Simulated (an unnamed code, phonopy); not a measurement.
## Mg3Sb2: energy less the reference against volume, fitted and tested on a withheld row

The database entry behind the starting cell differs from later determinations by our own check (about 0.5 % long), so it need not match the best structure at ambient conditions.

System: Mg3Sb2, 3 Mg and 2 Sb in the cell, space group P-3m1. From the study “Grüneisen parameters and expansion of Mg3Sb2 (P-3m1)”.

Method: DFT LDA, scalar-relativistic, plane waves, PAW; PAW set soft_1 (unnamed code). Settings shared by all rows: cutoff 420 eV, Gaussian occupations. The gap is near zero in part of this series and the runs use smearing, so partly filled states at the band edge can make or hide a soft mode on these k-meshes; denser meshes were not tried.

Computed values, one withheld:

| volume (Å³/atom) | energy less the reference (meV/atom) |
| --- | --- |
| 24.194 | 3.543 |
| 24.568 | ? |
| 24.942 | 0.000 |
| 25.317 | 0.806 |
| 25.691 | 3.154 |
| 26.19 | 8.482 |

Q: Fit the rows given and predict the energy less the reference at volume = 24.568 Å³/atom.

**Law.** Energy against volume follows the Birch–Murnaghan form, which is a polynomial in the Eulerian strain: second order (which fixes B′ at 4), a parabola in t = (V/25.317)^(−2/3) − 1. In symbols, E = c0 + c1 t + c2 t², with energy less the reference in meV/atom.

**Fit.** Least squares on 5 rows gives c0 = 0.80479, c1 = -161.399 and c2 = 8157.15.

| volume (Å³/atom) | t | computed | fit | computed − fit |
| --- | --- | --- | --- | --- |
| 24.194 | 0.03071 | 3.543 | 3.5412 | 0.0018 |
| 24.942 | 0.0099983 | 0.000 | 0.0065 | -0.0065 |
| 25.317 | 0 | 0.806 | 0.8048 | 0.0012 |
| 25.691 | -0.0097288 | 3.154 | 3.1471 | 0.0069 |
| 26.19 | -0.022348 | 8.482 | 8.4854 | -0.0034 |

The slope vanishes at t = 0.009893, so the minimum lies at V = 25.317 × (1 + t)^(−3/2) = 24.95 Å³/atom. There B = V d²E/dV² = (4/9)(1 + t)² (d²E/dt²) / V = 47.5 GPa.

**Prediction.** At volume = 24.568 Å³/atom, t = 0.020223, so the law predicts 0.8768 meV/atom. The computed value is 0.866 meV/atom, 0.0108 below the prediction. The row lies between fitted rows, so this is an interpolation. The miss is 2.3 times the rms residual of the fit, 0.0046.

Measured cost of this study's runs, whether or not they are used above (unnamed code, LDA, Mg3Sb2, 5 atoms, cutoff 420 eV), all on 8 threads of Arm Neoverse V1, shared host:

| run | k-mesh | q-mesh | runs | wall time |
| --- | --- | --- | --- | --- |
| SCF | 6×6×4 | – | 1 | 1.6 s |
| cell relaxation | 9×9×6 | – | 1 | 10 s |
| cell relaxation | 10×10×6 | – | 6 | 7.3 to 16 s each |
| DFPT phonons | 10×10×6 | 2×2×1 | 6 | 2.1 to 2.3 min each |

[Hosts, paths, dates, database ids (printed as entryN), source tags and the programs' standing remarks are cut or masked in the printed files.]

[A step with changed settings may run another functional than the one named; its input shows which.]
